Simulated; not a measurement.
**CdTe (F-43m): spin-orbit coupling beyond the local functionals**

Wanted: gaps of CdTe (F-43m) with and without spin-orbit coupling, with cost.

Calculated with the unnamed code; density functionals with and without spin-orbit coupling, plane waves, PAW.

**Experimental background.**

- Gap 1.48 ± 0.02 eV: direct optical gap from Tauc analysis, 1.5 h deposition; UV-vis diffuse reflectance; film (electrodeposited 1.5 h on FTO, Te-rich) (“Electrodeposition of CdTe Thin Films for Solar Energy Water Splitting”, 2020, pmc:7177234).

- Gap 1.592 eV: near-band-edge L1 bound-exciton energy extrapolated to 0 K (Varshni), slightly below the true gap; temperature-dependent photoluminescence; 0 K; bulk crystal (vertical Bridgman single crystal) (“Photoluminescence characteristics of Cd1-xMnxTe single crystals grown by the vertical Bridgman method”, 2012, pmc:3275455).

- Gap 1.32 ± 0.02 eV: direct optical gap from Tauc analysis, 2.5 h deposition; UV-vis diffuse reflectance; film (electrodeposited 2.5 h on FTO, nearly stoichiometric) (“Electrodeposition of CdTe Thin Films for Solar Energy Water Splitting”, 2020, pmc:7177234).

**1. Set-up**

It takes space group F-43m (No. 216, cubic). Conventional cell: a = 6.480 Å, b = 6.480 Å, c = 6.480 Å, α = 90.00°, β = 90.00°, γ = 90.00°. Nearest to Cd lie 4 Te at 2.81 Å. Te has 4 Cd at 2.81 Å nearest. Farther neighbours and most contacts between anions are not listed.

As a file:

```cif
data_structure
_symmetry_space_group_name_H-M 'F-43m'
_symmetry_Int_Tables_number 216
_cell_length_a 6.4800
_cell_length_b 6.4800
_cell_length_c 6.4800
_cell_angle_alpha 90.000
_cell_angle_beta 90.000
_cell_angle_gamma 90.000
_cell_volume 272.10
loop_
_atom_site_label
_atom_site_type_symbol
_atom_site_symmetry_multiplicity
_atom_site_Wyckoff_symbol
_atom_site_fract_x
_atom_site_fract_y
_atom_site_fract_z
_atom_site_occupancy
Cd1 Cd 4 a 0.00000 0.00000 0.00000 1
Te1 Te 4 d 0.25000 0.25000 0.75000 1
```

The cell and positions come from the Crystallography Open Database and are kept as given unless a step says otherwise. Spin-orbit coupling is left out unless a step names it. The default PAW set here is soft_2. Its files were made with PBE.

**2. HSE06, 4×4×4 mesh**

This step: DFT, HSE06, plane waves, PAW.

Input file input.yaml:

```yaml
crystal:
  lattice:
    - [0.0, 3.24, 3.24]
    - [3.24, 0.0, 3.24]
    - [3.24, 3.24, 0.0]
  atoms:
    - { symbol: Cd, position: [0.0, 0.0, 0.0] }
    - { symbol: Te, position: [0.25, 0.25, 0.25] }
kpoints:
  mp_grid: { grid: [4, 4, 4] }
  band_path:
    path:
      - [0.0, 0.0, 0.0]
      - [-0.5, -0.5, 0.0]
      - [-0.375, -0.375, 0.25]
      - [-0.375, 0.0, 0.375]
      - [0.0, 0.0, 0.5]
      - [-0.5, -0.25, 0.25]
    npoints: 1
hamiltonian:
  xc: hse06
scf:
  occupations: { method: fixed }
  n_extra_bands: 4
output:
  eigenvalues: true
```

The run is started by

```
$ dft run input.yaml --threads 3 --pin off --max-ram 92160MiB --backend cuda --events-out ev --progress --plain --runs-dir out --devices 1 --max-vram 13GiB
```

Numbers of over 12 decimals in the logs are rounded to 6 here.

The program printed:

```text
scf.n_extra_bands = 4 over 18 filled bands (N_el = 36.0): the run solves 22 bands
GPUs: using 1 of 1 available (devices: 1).
Engine: dft, x86_64-unknown-linux-gnu
Pseudopotentials: kind: paw
Pseudopotential: Cd, paw, valence charge 20, recommended cutoff 420 eV (normal), Cd.paw
Pseudopotential: Te, paw, valence charge 16, recommended cutoff 420 eV (normal), Te.paw
Functional definition: HSE06
  parameter a = 0.25
  parameter omega = 0.11/bohr
  exchange = pbe_x - a*pbe_x_sr(omega) + a*exact_x_sr(omega)
  correlation = pbe_c
davidson cushion auto → on  (no smearing: the cushion is to keep the highest requested band from converging to the state above it; pin scf.eigensolver.cushion to override)
device memory: the entry about to start is reckoned to put 1.1 GiB on a device that reports 69.9 GiB free (of which the cap on the GPU budget leaves the run 13.0 GiB)
GPU FFT provider: cuFFT
GPU libraries: cuBLAS 13.8.2, cuFFT 12.4.0, cuSOLVER 12.3.4
Crystal: 2 atoms, lattice volume = 68.024 Å³
Basis set: ecut = 420 eV, 1363 PW (Γ)
Bands: 22, of which v1, the nominal top of the filled ones, is band 18 counted from 1 (17 counted from 0)
Symmetry: 24 space group operations
Space group: F-43m (ITA 216), of the structure as read, at distance tolerance 4.1e-5 Å
k-points: 8 of 64 (time reversal used)
Non-local potential: Cd, projectors of the file, l = 0: 3, l = 1: 2, l = 2: 2, l = 3: 1
Non-local potential: Te, projectors of the file, l = 0: 2, l = 1: 2, l = 2: 2, l = 3: 2
PAW form: soft (Blöchl's): semilocal exchange-correlation on the pseudo side does not see the compensation charge
PAW frozen core: Cd, regenerated for the run's functional, and the local potential with it (the file was generated under x = pbe(κ = 0.804, μ = 0.219515), c = pbe(β = 0.066725))
PAW frozen core: Te, regenerated for the run's functional, and the local potential with it (the file was generated under x = pbe(κ = 0.804, μ = 0.219515), c = pbe(β = 0.066725))
PAW one-centre angular grid: Cd, 590 points (default); XC on 64 Gauss nodes
PAW one-centre angular grid: Te, 590 points (default); XC on 64 Gauss nodes
Initial density: superposition of atomic densities (neutral atoms: chi_scale 0, normalization atom), corrected by the library's trained network
Initial wavefunctions: pseudopotential atomic-orbital guess
GPU buffer pool allocated for 32768 grid points (all kernels)
GPU transforms: local potential and band sums: pruned to the plane-wave sphere, on 30×32×32
Functional: x = pbe(κ = 0.804, μ = 0.219515), c = pbe(β = 0.066725), warm-up for x = pbe(κ = 0.804, μ = 0.219515) + 0.25 (exact − pbe) at short range (hse, ω = 0.207870 Å⁻¹), c = pbe(β = 0.066725); HSE06 as pw.x's `hse` composes it (authors' and Libxc's form: `xc: wpbeh`)
[...]
Exchange kernel: α = 0.2500, screened, ω = 0.2079 Å⁻¹, Wigner–Seitz truncation, v(0) = 1040.1607 eV·Å³, q-mesh 4×4×4, nearest image of the exchange supercell L = 18.33 Å, pair-density grid 18×18×18, without the augmentation charges, whose exchange is taken in its separable form by FFT convolution over the k-point mesh (sized by the pseudopotential files, 27×27×27 at the most), smooth part of the exact exchange by density-matrix convolution in up to 1.74 GiB of GPU memory as planned if the GPU has room (build and FFT work areas not counted)
Frozen-core exchange: fock
SCF iter   1: F=—  HF=-15243.577111 eV  |F-HF|=—  |Δ(HF+E_count)|=         —  Δρ=4.63e-5  dr2=1.01e-6  ethr=9.80e-7  ⟨swp⟩=2.6  Hψ=399  notcnv=0
preconditioner: auto → none  [insulator: Δε(μ)=1.654 eV  Ē_g=13.143 eV  n_scr=14 (ndim 8)  ℏωp=19.1 eV  f_vac=0.193]
SCF iter   2: F=—  HF=-15243.577111 eV  |F-HF|=—  |Δ(HF+E_count)|=   5.70e-8  Δρ=1.76e-5  dr2=1.78e-7  ethr=2.70e-9  ⟨swp⟩=4.0  Hψ=589  notcnv=0
iter 3 solved again at ethr=1.24e-11 eV; its pass at ethr=3.87e-10 eV (dr2=4.47e-9 eV) is discarded
SCF iter   3: F=-15243.577111 eV  HF=-15243.577111 eV  |F-HF|=3.95e-10  |Δ(HF+E_count)|=   4.09e-8  Δρ=4.69e-6  dr2=2.77e-8  ethr=1.24e-11  ⟨swp⟩=2.4  Hψ=873  notcnv=0
SCF 3 converged in 3 iterations: F = -15243.577111 eV  dr2 = 2.77e-8
[...]
hybrid outer 2: dexx = +3.171e-7 eV, tail = 8.05e-8 eV, Δε = 2.52e-3 eV (about 1.50e-4 eV left of the loop's levels)
device memory: the entry about to start is reckoned to put 0.4 GiB on a device that reports 68.1 GiB free (of which the cap on the GPU budget leaves the run 13.0 GiB)
NSCF: frozen V_eff on 6 k-points
hybrid SCF converged: 2 outer / 9 inner (+2 warm-up), last move |dexx| = 3.17e-7 eV, tail = 8.05e-8 eV
Stability not checked: this state was not tested for a lower state beside it, because the functional holds exact exchange (a hybrid, or Hartree-Fock), whose exchange loop this test does not read (fock_operator; see scf.lower_state_search)
Free energy (F): -15243.577111 eV
Frozen-core exchange: fock
Harris-Foulkes:  -15243.577111 eV  (|F-HF|=3.95e-10)
Internal energy: -15243.577111 eV  (E = F + TS)
E sigma→0 (E₀):  -15243.577111 eV
Fermi energy:    6.991952 eV
--- Per-component energies (eV) ---
  E_band       = -878.915941
  E_kinetic    = 686.611112
  E_local      = -5421.706561  (includes V_loc(G=0)·N_el)
  E_nonlocal   = -277.185108
  E_hartree    = 2738.325612
  E_xc         = -241.239709
  E_vxc        = -259.318852  (∫ρ·V_xc dr)
  E_exx        = -133.547493  (= α·E_x^exact, valence–valence)
  E_paw        = -8682.027810  (= ΣΔE_a)
  E_vpaw       = -816.876188  (= ΣTr[D̂ρ^β])
  E_aug_tail   = -0.000153  (compensation charges beyond the density's cutoff)
  E_ewald      = -3912.024287
  E_core_change = -0.782715  (= ΣΔE_core)
  E_smearing   = -0.000000  (= −TS)
  E_closure    = -0.000000  (closes the sum)
  Σ components = -15243.577111   (vs F -15243.577111, Δ=0.00e0)
--- Band table (eV; the first three rows and the last of 8) ---
  k-point 0: bands = [... 14 lower, -2.3874, 6.9920, 6.9920, 6.9920, 8.6458, 12.4591, 12.4591, 12.4591]
  k-point 1: bands = [... 14 lower, -2.3881, 4.1461, 6.5374, 6.5374, 9.8411, 13.0403, 13.0403, 13.2468]
  k-point 2: bands = [... 14 lower, -1.9263, 2.2583, 6.1638, 6.1638, 9.6494, 13.0460, 13.0460, 14.9287]
  k-point 7: bands = [... 14 lower, -1.6533, 2.5536, 4.4904, 4.6617, 12.2489, 12.4162, 13.5074, 14.1273]
```

Run time: 19 s. Hardware: 1 × NVIDIA H100 80GB HBM3 (shared by 6 runs) with 3 threads of AMD EPYC 7R13 (Zen 3), shared host; peak memory 1.1 GiB; 12 s of CPU time.

The column dr2 measures how far the density is from self-consistency, as an energy; F and HF (Harris–Foulkes) agree once it is small.

Numbers from this step:

| Quantity | Value |
| --- | --- |
| gap | 1.654 eV |
| valence top at | Γ |
| conduction bottom at | Γ |
| least direct gap | 1.654 eV |
| exact-exchange fraction | 0.25 |

The gap is direct, at Γ.

**3. HSE06+SOC, 4×4×4 mesh**

The many-body steps leave out spin-orbit coupling, so its effect is taken from a two-component run, with twice the bands.

This step: DFT, HSE06 with spin-orbit coupling, plane waves, PAW.

input.yaml, as its differences from that of step 2:

```diff
@@ -22,4 +22,7 @@
 scf:
-  occupations: { method: fixed }
-  n_extra_bands: 4
+  occupations: { method: fermi_dirac, width: 0.02 }
+  n_extra_bands: 8
+magnetization:
+  noncollinear: true
+  spin_orbit: true
 output:
```

The program printed:

```text
[...]
GPUs: using 1 of 1 available (devices: 1).
[...]
non-collinear run that drives no moment, with spin-orbit: no starting moment large enough to seed its density (crystal.atoms[].spin), no starting occupations that ask for one, no magnetisation constraint and no magnetic field, so the semilocal B_xc is pinned to zero
[...]
GPU FFT provider: cuFFT
GPU libraries: cuBLAS 13.8.2, cuFFT 12.4.0, cuSOLVER 12.3.4
Crystal: 2 atoms, lattice volume = 68.024 Å³
Basis set: ecut = 420 eV, 1363 PW (Γ)
Bands: 44, of which v1, the nominal top of the filled ones, is band 36 counted from 1 (35 counted from 0)
Symmetry: 24 space group operations + 24 with time reversal
[...]
k-points: 8 of 64 (time reversal used)
Projection manifold: j_resolved (fully-relativistic pseudo-atomic orbitals)
[...]
GPU buffer pool allocated for 32768 grid points (all kernels)
[...]
SCF iter   5: F=-15240.643241 eV  HF=-15240.643249 eV  |F-HF|=8.02e-6  |Δ(HF+E_count)|=   6.94e-5  Δρ=1.61e-4  dr2=1.69e-5  dr2_m=0.00e0 (ungated)  ethr=3.36e-7  |M|=0.00e0 ∫|m|=0.00e0 μB  |m|>n=0.0e0 m-floor=0.0e0 τ_xc=0.0e0  ⟨swp⟩=3.9  Hψ=899  notcnv=0
SCF 1 stopped early in 5 iterations: F = -15240.643241 eV  dr2 = 1.69e-5
[...]
GPU FFT provider: cuFFT
GPU libraries: cuBLAS 13.8.2, cuFFT 12.4.0, cuSOLVER 12.3.4
Projection manifold: j_resolved (fully-relativistic pseudo-atomic orbitals)
[...]
GPU buffer pool allocated for 32768 grid points (all kernels)
[...]
Frozen-core exchange: fock
SCF iter   1: F=—  HF=-15240.583541 eV  |F-HF|=—  |Δ(HF+E_count)|=         —  Δρ=5.54e-3  dr2=1.57e-2  dr2_m=0.00e0 (ungated)  ethr=4.68e-7  |M|=0.00e0 ∫|m|=0.00e0 μB  |m|>n=0.0e0 m-floor=0.0e0 τ_xc=0.0e0  β_m=0.30  ⟨swp⟩=7.5  Hψ=1705  notcnv=0
[...]
SCF iter   5: F=-15240.586714 eV  HF=-15240.586715 eV  |F-HF|=5.84e-7  |Δ(HF+E_count)|=   1.10e-4  Δρ=5.41e-5  dr2=2.31e-6  dr2_m=0.00e0 (ungated)  ethr=9.16e-8  |M|=0.00e0 ∫|m|=0.00e0 μB  |m|>n=0.0e0 m-floor=0.0e0 τ_xc=0.0e0  ⟨swp⟩=4.4  Hψ=790  notcnv=0
SCF 2 stopped early in 5 iterations: F = -15240.586714 eV  dr2 = 2.31e-6
hybrid outer 1: dexx = +8.519e-3 eV, tail = 7.50e-5 eV
GPU FFT provider: cuFFT
GPU libraries: cuBLAS 13.8.2, cuFFT 12.4.0, cuSOLVER 12.3.4
Projection manifold: j_resolved (fully-relativistic pseudo-atomic orbitals)
GPU buffer pool allocated for 32768 grid points (all kernels)
[...]
Frozen-core exchange: fock
SCF iter   1: F=—  HF=-15240.586862 eV  |F-HF|=—  |Δ(HF+E_count)|=         —  Δρ=3.48e-5  dr2=5.81e-7  dr2_m=0.00e0 (ungated)  ethr=1.04e-6  |M|=0.00e0 ∫|m|=0.00e0 μB  |m|>n=0.0e0 m-floor=0.0e0 τ_xc=0.0e0  β_m=0.30  ⟨swp⟩=4.9  Hψ=814  notcnv=0
[...]
SCF iter   3: F=-15240.586862 eV  HF=-15240.586862 eV  |F-HF|=2.18e-8  |Δ(HF+E_count)|=   2.48e-8  Δρ=7.17e-6  dr2=5.23e-8  dr2_m=0.00e0 (ungated)  ethr=4.35e-10  |M|=0.00e0 ∫|m|=0.00e0 μB  |m|>n=0.0e0 m-floor=0.0e0 τ_xc=0.0e0  ⟨swp⟩=3.4  Hψ=796  notcnv=0
SCF 3 converged in 3 iterations: F = -15240.586862 eV  dr2 = 5.23e-8
[...]
NSCF: frozen V_eff on 6 k-points
[...]
Magnetization: |M| = 0.0000 μB,  M = (+0.0000, +0.0000, +0.0000) μB
Absolute magnetization: 0.0000 μB (∫|m|)
  site 0: m = (+0.0000, +0.0000, +0.0000) μB, |m| = 0.0000 μB  (R = 1.16 Å)
  site 1: m = (+0.0000, +0.0000, +0.0000) μB, |m| = 0.0000 μB  (R = 1.16 Å)
Free energy (F): -15240.586863 eV
Frozen-core exchange: fock
[...]
Internal energy: -15240.586863 eV  (E = F + TS)
E sigma→0 (E₀):  -15240.586863 eV
Fermi energy:    7.979555 eV
[...]
--- Band table (eV; the first three rows and the last of 8) ---
  k-point 0: bands = [... 32 lower, 7.2961, 7.2961, 7.2961, 7.2961, 8.6491, 8.6491, 12.2186, 12.2186, ... 4 higher]
  k-point 1: bands = [... 32 lower, 6.2461, 6.2461, 6.8155, 6.8343, 9.8411, 9.8411, 12.9221, 12.9221, ... 4 higher]
  k-point 2: bands = [... 32 lower, 5.8629, 5.8629, 6.4422, 6.4422, 9.6498, 9.6498, 12.9688, 12.9688, ... 4 higher]
  k-point 7: bands = [... 32 lower, 4.1571, 4.6694, 4.7054, 4.7294, 11.9863, 12.4070, 12.4221, 12.4883, ... 4 higher]
```

Run time: 35 s. Hardware: 1 × NVIDIA H100 80GB HBM3 (shared by 6 runs) with 3 threads; peak memory 1.4 GiB.

This step gave:

```
gap                     : 1.353 eV
valence top at          : Γ
conduction bottom at    : Γ
least direct gap        : 1.353 eV
exact-exchange fraction : 0.25
```

The gap stands −0.30 eV against HSE06.

**4. Together**

Times are wall times on 1 × NVIDIA H100 80GB HBM3 (shared by 6 runs) with 3 threads of AMD EPYC 7R13 (Zen 3), shared host, good to a factor of about two.

```tsv
level	gap (eV)	with coupling (eV)	change (eV)	time	with coupling
HSE06	1.65	1.35	−0.30	19 s	35 s
```

**5. Outcome**

- HSE06: 1.65 eV
- HSE06+SOC: 1.35 eV

What this shows: Spin-orbit coupling changes the gap by −0.30 eV and the least direct gap by −0.30 eV. Against experiment, by HSE06+SOC: the direct gap of 1.35 eV lies −0.13 eV from the measured 1.48 ± 0.02 eV (direct, 2020); the direct gap of 1.35 eV lies −0.24 eV from the measured 1.592 eV (exciton, 0 K, 2012); the direct gap of 1.35 eV lies +0.03 eV from the measured 1.32 ± 0.02 eV (direct, 2020). An exciton line or allowed optical edge lies below the quasiparticle gap by the binding energy; a forbidden edge can push the onset above it. The lattice is static and excitons are left out.

[Paths, hosts, dates, memory and timing lines, banners, echoed tables and standing remarks are left out of the program output.]

[Logs are printed without paths, hosts, clocks, repeated set-up lines and the standing remarks that a program may print on its own settings, such as how far it seeks lower states.]

[Runs of the session that timed out or met a known fault of the program may be left out.]

[Cells called generated may have been cut or substituted from an entry of the Crystallography Open Database or the Materials Project.]

[Hosts, paths, dates, database ids (printed as entryN), source tags and the programs' standing remarks are cut or masked in the printed files.]
